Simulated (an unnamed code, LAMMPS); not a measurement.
# Liquid (Cs,Li)Cl at 1400 K (68 atoms): cost and accuracy of settings

One fixed geometry of liquid (Cs,Li)Cl at 1400 K (68 atoms) is solved on a ladder of settings. A setting counts as converged where the r.m.s. difference of forces stays under 1 % of the r.m.s. force.

Program: the unnamed code. Level of theory: Kohn-Sham DFT, PBE, PAW (set soft_2), plane waves. Results are calculated unless marked as measured.

Report form: the programs' logs are mostly left out.

### 1. The starting structure

The cell holds 68 atoms: 22 Cs, 12 Li and 34 Cl. Cell: a = 14.507 Å, b = 14.507 Å, c = 14.507 Å, α = 90.0°, β = 90.0°, γ = 90.0°. 68 atoms (22 Cs, 12 Li, 34 Cl) placed at random at 2.29 g/cm³, melted at 1800 K for 10 ps at fixed volume with the Lennard-Jones and Coulomb ion parameters for SPC/E (Joung and Cheatham, J. Phys. Chem. B 112, 9020 (2008)), full charges. Snapshot at the end of a hold of 20 ps at 1400 K and fixed volume.

Before any run, some limits are plain. The starting topology of bonds comes from the classical model, and needn't be the one that DFT or experiment would give. The ion parameters were fitted for water, not for melts, so the starting structure of this cell may lie well off the real melt's. Only the Γ point is sampled, in a cell whose shortest periodic width is 15 Å. Spin–orbit coupling is left out, which matters for the levels of the heavy elements.

### 2. How the cell was made

A classical potential supplies the starting structure, since it reaches far longer times than DFT.

This step: classical MD, Lennard-Jones and Coulomb ion parameters for SPC/E (Joung and Cheatham, J. Phys. Chem. B 112, 9020 (2008)), full charges (LAMMPS 22 Jul 2025 - Update 4).

Input file in.lmp:

```
# melt-quench of Cs22Li12Cl34
units metal
atom_style charge
boundary p p p
region box block 0 14.5073 0 14.5073 0 14.5073
create_box 3 box
mass 1 132.9055   # Cs
mass 2 6.9400   # Li
mass 3 35.4500   # Cl
create_atoms 1 random 22 97441 NULL overlap 2.2 maxtry 2000
create_atoms 2 random 12 97448 NULL overlap 2.2 maxtry 2000
create_atoms 3 random 34 97455 NULL overlap 2.2 maxtry 2000
pair_style lj/cut/coul/long 9.0
pair_modify mix arithmetic tail yes
pair_coeff 1 1 0.003897 3.6010   # Cs
pair_coeff 2 2 0.014602 1.4094   # Li
pair_coeff 3 3 0.000554 4.8305   # Cl
set type 1 charge 1
set type 2 charge 1
set type 3 charge -1
kspace_style pppm 1.0e-4
neigh_modify delay 0 every 1 check yes
thermo_style custom step time temp pe press density
thermo_modify norm yes
timestep 0.002
thermo 100
min_style cg
minimize 1e-4 1e-4 200 2000
reset_timestep 0
velocity all create 1800 97442 mom yes dist gaussian
fix lim all nve/limit 0.05
fix lan all langevin 1800 1800 0.2 97443 zero yes
thermo 500
run 1000 post no
# [... 10 lines left out ...]
compute msd all msd com yes
thermo 2500
fix md all nvt temp 1400 1400 0.2
run 10000 post no
print "== T1400: mean square displacement over the hold $(c_msd[4]:%.2f) A^2"
unfix md
uncompute msd
write_dump all custom T1400.dump id type xs ys zs modify sort id
```

Launch:

```bash
$ lmp -in in.lmp -log none -nocite
```

### 3. Plane-wave single point

This run is the reference for what follows, at a cutoff of 420 eV.

Input file input.yaml:

```yaml
crystal:
  lattice:
    - [14.5073, 0.0, 0.0]
    - [0.0, 14.5073, 0.0]
    - [0.0, 0.0, 14.5073]
  atoms:
    - { symbol: Cs, position: [0.32391, 0.23785, 0.77017] }
    - { symbol: Cs, position: [0.64292, 0.29373, 0.65917] }
    - { symbol: Cs, position: [0.16835, 0.64287, 0.94598] }
    - { symbol: Cs, position: [0.43223, 0.98061, 0.42106] }
    - { symbol: Cs, position: [0.12536, 0.20708, 0.4144] }
    - { symbol: Cs, position: [0.53997, 0.86716, 0.7109] }
    - { symbol: Cs, position: [0.74645, 0.04553, 0.8829] }
    - { symbol: Cs, position: [0.93144, 0.62088, 0.15983] }
[... 56 atom lines left out ...]
    - { symbol: Cl, position: [0.07405, 0.62662, 0.74041] }
    - { symbol: Cl, position: [0.45639, 0.3518, 0.63084] }
    - { symbol: Cl, position: [0.35449, 0.86721, 0.6184] }
    - { symbol: Cl, position: [0.16111, 0.75856, 0.15198] }
kpoints:
  mp_grid: { grid: [1, 1, 1] }
hamiltonian:
  xc: pbe
scf:
  occupations: { method: fermi_dirac, width: 0.121 }
output:
  forces: true
  stress: true
  populations: true
  dos:
    method: { smearing: { sigma: 0.15 } }
    de: 0.1
    projected: { site_lists: { Cl: [Cl], Cs: [Cs], Li: [Li] } }
  eigenvalues: true
  write_density: true
  write_potential: true
  volumetric_format: npy
  elf: true
```

Launch:

```bash
$ dft run input.yaml --threads 8 --pin off --max-ram 15872MiB --backend cpu --events-out ev --progress --plain --runs-dir out
```

The job ended after 9.5 s (8 threads of Intel Xeon Platinum 8559C (Emerald Rapids), shared host; peak memory 3.2 GiB; 67 s of CPU time).

The program notes that the exchange-correlation potential is rough where the density is thin.

Numbers from this run:

```
free energy                                      : -164029.4312 eV
free energy per atom                             : -2412.1975 eV/atom
SCF cycles                                       : 7
pressure                                         : 1.033 GPa
r.m.s. force component                           : 0.566 eV/Å
longest force                                    : 2.032 eV/Å
Fermi energy                                     : 2.132 eV
gap (highest filled to lowest empty level) : 3.127 eV
spilling of the projection                       : 0.00574
```

The r.m.s. force component of 0.57 eV/Å and the pressure of 1.0 GPa set the scale for the differences below.

### 4. Norm-conserving potentials (1034 eV)

The potentials are swapped, which tests an error that a higher cutoff doesn't remove. Both sets freeze the same number of core electrons. Besides, the cutoff goes from 420 to 1034 eV.

This step: Kohn-Sham DFT, PBE, norm-conserving pseudopotentials, plane waves (unnamed code).

input.yaml, the sections that differ from step 3:

```yaml
hamiltonian:
  xc: pbe
  pseudopotentials: { kind: nc }
output:
  forces: true
  stress: true
  populations: intrinsic
  dos:
    method: { smearing: { sigma: 0.1 } }
    de: 0.1
    projected: { site_lists: { Cl: [Cl], Cs: [Cs], Li: [Li] } }
  eigenvalues: true
# crystal, kpoints, scf: as in step 3
```

The job ended after 36 s (8 threads; peak memory 9.7 GiB; 4.5 min of CPU time).

Forces differ from the reference by 0.51 meV/Å r.m.s., 0.091 % of their size. It took 36 s and 11 cycles; the reference's time can't be set against it, since the two runs asked for unlike analyses.

### 5. Support functions low

The cell is solved in localised support functions.

This step: Kohn-Sham DFT, PBE, PAW (set soft_2), localised support functions (low) (unnamed code).

input.yaml, the sections that differ from step 4:

```yaml
hamiltonian:
  xc: pbe
scf:
  occupations: { method: fermi_dirac, width: 0.121 }
  eigensolver: { kind: { support_functions: { accuracy: low } } }
  mixing: { beta: 0.4 }
  max_iter: 150
output:
  forces: true
  stress: true
  populations: true
  dos:
    method: { smearing: { sigma: 0.1 } }
    de: 0.1
    projected: { site_lists: { Cl: [Cl], Cs: [Cs], Li: [Li] } }
  eigenvalues: true
# crystal, kpoints: as in step 4
```

The job ended after 50 s (8 threads; peak memory 3.3 GiB; 6.3 min of CPU time).

The program notes that the band table was not solved further than the SCF left it and it switched symmetry off.

Keys that differ from the reference: support_functions.accuracy = "low", scf.max_iter = 150 and scf.mixing.beta = 0.4.

Forces differ from the reference by 0.45 meV/Å r.m.s., 0.079 % of their size, well within a tolerance of 1 %; the energy by -0.32 meV/atom. It took 50 s and 15 cycles; the reference's time can't be set against it, since the two runs asked for unlike analyses.

### 6. R2SCAN+rVV10 (500 eV)

The model changes to r2SCAN+rVV10: the semilocal functional is swapped along with the treatment of dispersion, so the differences belong to both. Besides, the cutoff goes from 420 to 500 eV.

This step: Kohn-Sham DFT, r2SCAN+rVV10, PAW (set soft_2), plane waves (unnamed code).

input.yaml, the sections that differ from step 5:

```yaml
hamiltonian:
  xc: r2scan
  dispersion: rvv10
scf:
  occupations: { method: fermi_dirac, width: 0.121 }
output:
  forces: true
  stress: true
  populations: intrinsic
  dos:
    method: { smearing: { sigma: 0.08 } }
    de: 0.1
    projected: { site_lists: { Cl: [Cl], Cs: [Cs], Li: [Li] } }
  eigenvalues: true
# crystal, kpoints: as in step 5
```

The job ended after 96 s (8 threads; peak memory 9.4 GiB; 12 min of CPU time).

Keys that differ from the reference: hamiltonian.dispersion = "rvv10" and hamiltonian.xc = "r2scan".

Forces differ from the reference by 42 meV/Å r.m.s., 7.4 % of their size; the pressure by -0.45 GPa and the gap by +0.47 eV. It took 96 s and 8 cycles; the reference's time can't be set against it, since the two runs asked for unlike analyses.

### 7. Charge +1 (smearing 0.025 eV, spin polarised)

One electron is taken out with the atoms held, which probes the frontier levels; spin is allowed. Besides, the occupations change to fermi-dirac smearing of 0.025 eV.

This step: Kohn-Sham DFT, PBE, PAW (set soft_2), plane waves (unnamed code).

input.yaml, the sections that differ from step 6:

```yaml
total_charge: 1
hamiltonian:
  xc: pbe
scf:
  occupations: { method: fermi_dirac, width: 0.025 }
  lower_state_search: "off"
output:
  forces: true
  stress: true
  populations: intrinsic
  dos:
    method: { smearing: { sigma: 0.08 } }
    de: 0.1
    projected: { site_lists: { Cl: [Cl], Cs: [Cs], Li: [Li] } }
  eigenvalues: true
  write_density: true
  write_potential: true
  volumetric_format: npy
magnetization:
  spin_polarized: true
# crystal, kpoints: as in step 6
```

Wall time 31 s (8 threads); peak memory 5.3 GiB.

The program notes that spin was on with no starting moments.

Keys that differ from the reference: magnetization.spin_polarized = true, scf.lower_state_search = "off", scf.occupations.width = 0.025 and total_charge = 1.

Forces differ from the reference by 41 meV/Å r.m.s., 7.2 % of their size. It took 31 s and 36 cycles; the reference's time can't be set against it, since the two runs asked for unlike analyses. The charged cell sits on a uniform background, and 7 levels, counted over both spins, are partly filled, with a moment of 0.87 μB; smearing, self-interaction or a start without moments can each leave the charge so.

The run gave:

| Item | Value |
| --- | --- |
| free energy | -164029.4877 eV |
| free energy per atom | -2412.1983 eV/atom |
| SCF cycles | 36 |
| pressure | 1.152 GPa |
| r.m.s. force component | 0.5588 eV/Å |
| longest force | 2.03 eV/Å |
| Fermi energy | -0.1571 eV |
| levels partly filled by over 2 per cent | 7 |
| total moment | 0.8665 μB |
| absolute moment | 0.8944 μB |

Length of the force by element:

| element | coordination | atoms | mean length of the force (eV/Å) | spread | least | most |
| --- | --- | --- | --- | --- | --- | --- |
| Cl | all | 34 | 0.807 | 0.499 | 0.0818 | 1.88 |
| Cs | all | 22 | 1.01 | 0.503 | 0.348 | 2.03 |
| Li | all | 12 | 0.603 | 0.217 | 0.264 | 0.983 |

Intrinsic-atomic-orbital charges by element:

| element | coordination | atoms | mean charge (e) | spread | least | most |
| --- | --- | --- | --- | --- | --- | --- |
| Cl | all | 34 | -0.781 | 0.0374 | -0.845 | -0.686 |
| Cs | all | 22 | 0.858 | 0.0102 | 0.835 | 0.871 |
| Li | all | 12 | 0.723 | 0.0259 | 0.684 | 0.774 |

Magnetic moments by element:

| element | coordination | atoms | mean moment (μB) | spread | least | most |
| --- | --- | --- | --- | --- | --- | --- |
| Cl | all | 34 | 0.0206 | 0.0391 | 1.0e-4 | 0.165 |
| Cs | all | 22 | 0.0016 | 0.0028 | 0 | 0.0103 |
| Li | all | 12 | 0 | 0 | -1.0e-4 | 1.0e-4 |

States in the cell by windows of 1 eV, zero at the Fermi level; the larger projections on atomic orbitals stand beside the total:

| from (eV) | to (eV) | total up | total down | Cl p | Cs p | Cl s |
| --- | --- | --- | --- | --- | --- | --- |
| -18 | -14 | 0.0 | 0.0 | 0.0 | 0.0 | 0.0 |
| -14 | -13 | 4.5 | 4.4 | 0.0 | 0.1 | 8.3 |
| -13 | -12 | 28.2 | 26.5 | 0.0 | 0.7 | 51.5 |
| -12 | -11 | 1.3 | 3.1 | 0.0 | 0.0 | 4.2 |
| -11 | -8 | 0.0 | 0.0 | 0.0 | 0.0 | 0.0 |
| -8 | -7 | 2.8 | 2.8 | 0.2 | 5.4 | 0.0 |
| -7 | -6 | 49.9 | 49.8 | 3.3 | 95.3 | 0.6 |
| -6 | -5 | 13.3 | 13.4 | 0.8 | 25.4 | 0.4 |
| -5 | -3 | 0.0 | 0.0 | 0.0 | 0.0 | 0.0 |
| -3 | -2 | 2.9 | 2.9 | 5.3 | 0.1 | 0.0 |
| -2 | -1 | 29.7 | 29.2 | 55.0 | 1.0 | 0.1 |
| -1 | 0 | 69.1 | 67.8 | 130.2 | 3.2 | 0.1 |
| 0 | 1 | 0.3 | 2.2 | 2.4 | 0.1 | 0.0 |
| 1 | 3 | 0.0 | 0.0 | 0.0 | 0.0 | 0.0 |
| 3 | 4 | 1.0 | 1.0 | 0.0 | 0.0 | 0.2 |
| 4 | 5 | 4.6 | 4.5 | 0.4 | 0.1 | 0.4 |

The curve was stored every 0.10 eV, coarse against its broadening of 0.08 eV, so these counts are rough.

Between -26 and -18 eV lie 44 more states.

The stored curve holds about 445 of the 471 electrons; the rest, give or take the few that broadening carries across the Fermi level, lie in deeper levels below its range.

The levels nearest the highest filled one (over half full), pooled over k-points and spins:

| level less the highest filled one (eV) | occupation |
| --- | --- |
| -0.0651 | 0.97 |
| -0.0548 | 0.955 |
| -0.0388 | 0.918 |
| -0.0194 | 0.838 |
| -0.0017 | 0.718 |
| 0 | 0.704 |
| 3.90 | 0 |
| 3.90 | 0 |
| 4.61 | 0 |
| 4.61 | 0 |
| 4.68 | 0 |
| 4.69 | 0 |

Spin density in the ac plane at fractional y = 0.854, with atoms of Cs and Li and Cl within 0.2 Å of it.

Values in units of 1e-2 e/Å³, 13 rows by 16 columns, each cell a mean:
```
0.0 0.1 0.2 0.0 0.0 0.0 0.0 0.0 0.0 0.0 0.0 0.0 0.0 0.0 0.0 0.0
0.0 0.1 0.1 0.0 0.0 0.0 0.0 0.0 0.0 0.0 0.0 0.0 0.0 0.0 0.0 0.0
0.0 0.0 0.0 0.0 0.0 0.0 0.0 0.0 0.0 0.1 0.0 0.1 0.1 0.0 0.0 0.0
0.0 0.0 0.0 0.0 0.0 0.1 0.1 0.1 0.1 0.2 0.0 0.0 0.0 0.0 0.0 0.0
0.0 0.0 0.0 0.1 1.4 3.0 3.5 0.3 0.1 0.0 0.0 0.0 0.0 0.0 0.0 0.0
0.0 0.0 0.0 0.1 1.2 2.6 1.1 0.2 0.0 0.0 0.0 0.0 0.0 0.0 0.0 0.0
0.0 0.0 0.0 0.0 0.0 0.1 0.0 0.0 0.0 0.0 0.0 0.0 0.0 0.0 0.0 0.0
0.0 0.0 0.0 0.0 0.0 0.0 0.0 0.0 0.0 0.0 0.0 0.0 0.0 0.0 0.0 0.0
0.0 0.0 0.0 0.0 0.0 0.0 0.0 0.0 0.0 0.0 0.0 0.0 0.0 0.0 0.0 0.0
0.0 0.0 0.0 0.0 0.0 0.0 0.0 0.0 0.1 0.0 0.0 0.0 0.0 0.0 0.0 0.0
0.0 0.0 0.0 0.0 0.0 0.0 0.0 0.0 0.1 0.0 0.0 0.0 0.0 0.0 0.0 0.0
0.0 0.0 0.0 0.0 0.0 0.0 0.0 0.0 0.0 0.0 0.0 0.0 0.0 0.0 0.0 0.0
0.0 0.0 0.0 0.0 0.0 0.0 0.0 0.0 0.0 0.0 0.0 0.0 0.0 0.0 0.0 0.0
```
Columns run along a (14.5 Å), rows up along c (14.5 Å). Atoms in or near the plane, at fractional coordinates: Cs at (0.54, 0.71), Cs at (0.55, 0.07), Li at (0.77, 0.64), Li at (0.03, 0.10), Cl at (0.92, 0.27), Cl at (0.35, 0.62).

Valence density in the ac plane at fractional y = 0.854, with atoms of Cs and Li and Cl within 0.2 Å of it. It is the smooth field of the valence electrons, not physical close to the nuclei.

Ten steps, logarithmic in the rise over the least value, from '0' (0.0 e/Å³) to '9' (5.0 e/Å³), each cell a mean:
```
10011233211000001111223321000000012345432
10012333221000012333211000000000012345432
00001222110000123444321000000000011223321
00000000000000123343321000000122211111100
00000000000000011222333321001233332100000
00000000000000000124566653211234332100000
00000000000011221135664665311122221111100
10000000001235654335666664210136631233332
21000000001357777533455542211259962456664
31000000001357777531112222344435522467775
21000000001235654310000124566542112356654
22332100000011221100000124566642100122322
56665320000000000000000012344321000000113
66566531000000000000000000111100000000124
66666531000000000000000000000000000011124
45554310000000000000000000000000001245543
32221000000000000111100000000000013577775
31000000000000001233221000000000013576676
21000111000000012344321000000000012466664
10011222110000011233332211000000000123332
46411222210000000123455553200000000000111
89721111100000000024666665310000000000002
34200000000000000024665565310000000011111
10001111100000000013466654210000001233321
```
Columns run along a (14.5 Å), rows up along c (14.5 Å). Atoms in or near the plane, at fractional coordinates: Cs at (0.54, 0.71), Cs at (0.55, 0.07), Li at (0.77, 0.64), Li at (0.03, 0.10), Cl at (0.92, 0.27), Cl at (0.35, 0.62).

### 8. Spin polarised

Spin is switched on, but no starting moments are typed.

input.yaml, the sections that differ from step 7:

```yaml
scf:
  occupations: { method: fermi_dirac, width: 0.121 }
  lower_state_search: "off"
output:
  forces: true
  stress: true
  populations: true
  dos:
    method: { smearing: { sigma: 0.15 } }
    de: 0.1
    projected: { site_lists: { Cl: [Cl], Cs: [Cs], Li: [Li] } }
  eigenvalues: true
# crystal, kpoints, hamiltonian, magnetization: as in step 7
# total_charge: removed
```

Wall time 13 s (8 threads); peak memory 4.9 GiB; 97 s of CPU time.

Keys that differ from the reference: magnetization.spin_polarized = true and scf.lower_state_search = "off".

Forces differ from the reference by 0.009 meV/Å r.m.s., 0.0016 % of their size. It took 13 s and 12 cycles; the reference's time can't be set against it, since the two runs asked for unlike analyses. The run ended on the unpolarised solution; from a start without moments that doesn't show that none is preferred.

Numbers from this run:

```yaml
free_energy: -164029.4312 eV
free_energy_per_atom: -2412.1975 eV/atom
scf_cycles: 12
pressure: 1.033 GPa
r_m_s_force_component: 0.566 eV/Å
longest_force: 2.032 eV/Å
fermi_energy: 2.132 eV
spacing_of_highest_filled_and_lowest_empty_level: 3.127 eV
spilling_of_the_projection: 0.00574
```

Length of the force by element:

| element | coordination | atoms | mean length of the force (eV/Å) | spread | least | most |
| --- | --- | --- | --- | --- | --- | --- |
| Cl | all | 34 | 0.817 | 0.498 | 0.0635 | 1.91 |
| Cs | all | 22 | 1.04 | 0.494 | 0.413 | 2.03 |
| Li | all | 12 | 0.632 | 0.207 | 0.333 | 1.03 |

Löwdin charges by element (they lack the spilled electrons, 0.040 e an atom on average):

| element | coordination | atoms | mean charge (e) | spread | least | most |
| --- | --- | --- | --- | --- | --- | --- |
| Cl | all | 34 | -0.726 | 0.0223 | -0.779 | -0.691 |
| Cs | all | 22 | 0.852 | 0.0109 | 0.830 | 0.873 |
| Li | all | 12 | 0.72 | 0.0254 | 0.682 | 0.772 |

States in the cell by windows of 1 eV, zero at the Fermi level; the larger projections on atomic orbitals stand beside the total:

| from (eV) | to (eV) | total up | total down | Cl p | Cs p | Cs s |
| --- | --- | --- | --- | --- | --- | --- |
| -14 | -13 | 2.3 | 2.3 | 0.0 | 0.1 | 0.1 |
| -13 | -10 | 0.0 | 0.0 | 0.0 | 0.0 | 0.0 |
| -10 | -9 | 15.3 | 15.3 | 0.9 | 29.3 | 0.1 |
| -9 | -8 | 45.3 | 45.3 | 3.0 | 86.6 | 0.2 |
| -8 | -7 | 5.4 | 5.4 | 0.4 | 10.3 | 0.0 |
| -7 | -5 | 0.0 | 0.0 | 0.0 | 0.0 | 0.0 |
| -5 | -4 | 8.0 | 8.0 | 14.8 | 0.2 | 0.2 |
| -4 | -3 | 41.2 | 41.2 | 77.2 | 1.7 | 1.2 |
| -3 | -2 | 46.2 | 46.2 | 87.9 | 2.2 | 0.8 |
| -2 | -1 | 6.6 | 6.6 | 12.7 | 0.2 | 0.1 |
| -1 | 1 | 0.0 | 0.0 | 0.0 | 0.0 | 0.0 |
| 1 | 2 | 1.0 | 1.0 | 0.0 | 0.0 | 1.3 |
| 2 | 3 | 9.4 | 9.4 | 0.8 | 0.2 | 8.6 |
| 3 | 4 | 26.2 | 26.2 | 1.3 | 0.2 | 12.3 |

Between -26 and -14 eV lie 107 more states.

The stored curve holds about 448 of the 472 electrons; the rest, give or take the few that broadening carries across the Fermi level, lie in deeper levels below its range.

The levels nearest the highest filled one (over half full), pooled over k-points and spins:

| level less the highest filled one (eV) | occupation |
| --- | --- |
| -0.0826 | 1 |
| -0.0826 | 1 |
| -0.0456 | 1 |
| -0.0456 | 1 |
| 0 | 1 |
| 0 | 1 |
| 3.13 | 0 |
| 3.13 | 0 |
| 3.79 | 0 |
| 3.79 | 0 |
| 3.91 | 0 |
| 3.91 | 0 |

### 9. Cutoff 500 eV

A higher cutoff tests whether the basis of the reference is converged. It goes from 420 to 500 eV.

Edit input.yaml of step 8 so:

```diff
@@ -13,3 +13,2 @@
   occupations: { method: fermi_dirac, width: 0.121 }
-  lower_state_search: "off"
 output:
@@ -23,3 +22,3 @@
   eigenvalues: true
-magnetization:
-  spin_polarized: true
+basis:
+  ecutwfc: "500 eV"
```

The job ended after 11 s (8 threads; peak memory 3.9 GiB).

Forces differ from the reference by 0.02 meV/Å r.m.s., 0.0036 % of their size, well within a tolerance of 1 %; the energy by -0.059 meV/atom.

### 10. A repeat

The input is that of the reference in all keys that bear on the result, so the run is a repeat.

Edit input.yaml of step 9 so:

```diff
@@ -22,3 +22 @@
   eigenvalues: true
-basis:
-  ecutwfc: "500 eV"
```

Wall time 8.5 s (8 threads); peak memory 3.2 GiB; 60 s of CPU time.

Forces differ from the reference by 0 meV/Å r.m.s., 1.0e-4 % of their size.

(Continued in part 2 of 2.)

[Logs are printed without paths, hosts, clocks, repeated set-up lines and the standing remarks that a program may print on its own settings, such as how far it seeks lower states.]

[Hosts, paths, dates, database ids (printed as entryN), source tags and the programs' standing remarks are cut or masked in the printed files.]
